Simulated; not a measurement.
Two G0W0 runs on GeSe (Pnma).

The database entry behind the starting cell differs from later determinations by our own check (about 0.3 % short), so it need not match the best structure at ambient conditions.

The structure is orthorhombic, space group Pnma (No. 62). The conventional cell has a = 10.790 Å, b = 3.820 Å, c = 4.380 Å, α = 90.00°, β = 90.00°, γ = 90.00°. Ge has 3 Se at 2.54 to 2.58 Å nearest. Nearest to Se lie 3 Ge at 2.54 to 2.58 Å. Farther neighbours and most contacts between anions are not listed.

```xyz
8
Lattice="10.7900 0.0000 0.0000 0.0000 3.8200 0.0000 0.0000 0.0000 4.3800" Properties=species:S:1:pos:R:3 pbc="T T T"
Ge    1.3056    2.8650    3.9157
Ge    6.7006    2.8650    2.6543
Ge    4.0894    0.9550    1.7257
Ge    9.4844    0.9550    0.4643
Se    9.1931    2.8650    2.1769
Se    3.7981    2.8650    0.0131
Se    6.9919    0.9550    4.3669
Se    1.5969    0.9550    2.2031
```

The cell and positions come from the Crystallography Open Database and are kept as given unless a step says otherwise. PAW set soft_2, made with PBE.

The first (start PBE, 2×4×4 mesh, 1073 empty bands, screening to 190 eV; 1 × NVIDIA H100 80GB HBM3 (shared by 6 runs) with 3 threads of AMD EPYC 7R13 (Zen 3), shared host) gave, on its mesh: starting gap 0.73 eV, G0W0 gap 1.17 eV, RPA ε∞ (mean) 16.28, 2.6 min.

Question: The second changes empty bands from 1073 to 176 and screening cutoff (eV) from 190.0 to 57. What does it give?

It gave: starting gap 0.73 eV, G0W0 gap 0.97 eV, RPA ε∞ (mean) 16.35, 26 s. The G0W0 gap moves by −0.20 eV, +0.00 eV from the start and −0.20 eV from the correction. Σc changes by +0.58 eV at the valence top and +0.38 eV at the conduction bottom, and Σx − Vxc between them by +0.00 eV.

Limits: not at the basis limit; no spin-orbit coupling; coarse k mesh.

[Paths, hosts, dates, memory and timing lines, banners, echoed tables and standing remarks are left out of the program output.]

[Logs are printed without paths, hosts, clocks, repeated set-up lines and the standing remarks that a program may print on its own settings, such as how far it seeks lower states.]

[Runs of the session that timed out or met a known fault of the program may be left out.]

[Cells called generated may have been cut or substituted from an entry of the Crystallography Open Database or the Materials Project.]

[Hosts, paths, dates, database ids (printed as entryN), source tags and the programs' standing remarks are cut or masked in the printed files.]
